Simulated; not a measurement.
Computed results, one entry a study.

```cif
data_csi
_symmetry_space_group_name_H-M 'Fm-3m'
_symmetry_Int_Tables_number 225
_cell_length_a 7.6375
_cell_length_b 7.6375
_cell_length_c 7.6375
_cell_angle_alpha 90.000
_cell_angle_beta 90.000
_cell_angle_gamma 90.000
_cell_volume 445.51
loop_
_atom_site_label
_atom_site_type_symbol
_atom_site_symmetry_multiplicity
_atom_site_Wyckoff_symbol
_atom_site_fract_x
_atom_site_fract_y
_atom_site_fract_z
_atom_site_occupancy
Cs1 Cs 4 a 0.00000 0.00000 0.00000 1
I1 I 4 b 0.50000 0.00000 0.00000 1
_calc_subject 'CsI (Fm-3m): relaxation for a chemical potential'
_calc_method 'plane-wave PAW DFT, PBEsol; relaxation of a reference phase for chemical potentials; PAW set soft_1'
_calc_program 'unnamed code'
_calc_settings 'cutoff 420 eV, 6×6×6 k-mesh, smearing width 0.01 eV, PAW set soft 1'
_calc_cost '1 run, 6.3 s in all on 4 threads of Arm Neoverse N1, shared host (the runs of this entry)'
_calc_formation_energy_from_cs_bcc_and_i_solid_i2_cmce '-1.540 eV/atom'
_calc_volume_per_atom_start_and_end '59.55 and 55.69 Å³'
_calc_cell_vectors_at_the_end_lengths '5.401, 5.401, 5.401 Å'
```

[Logs are printed without paths, hosts, clocks, repeated set-up lines and the standing remarks that a program may print on its own settings, such as how far it seeks lower states.]

[Hosts, paths, dates, database ids (printed as entryN), source tags and the programs' standing remarks are cut or masked in the printed files.]
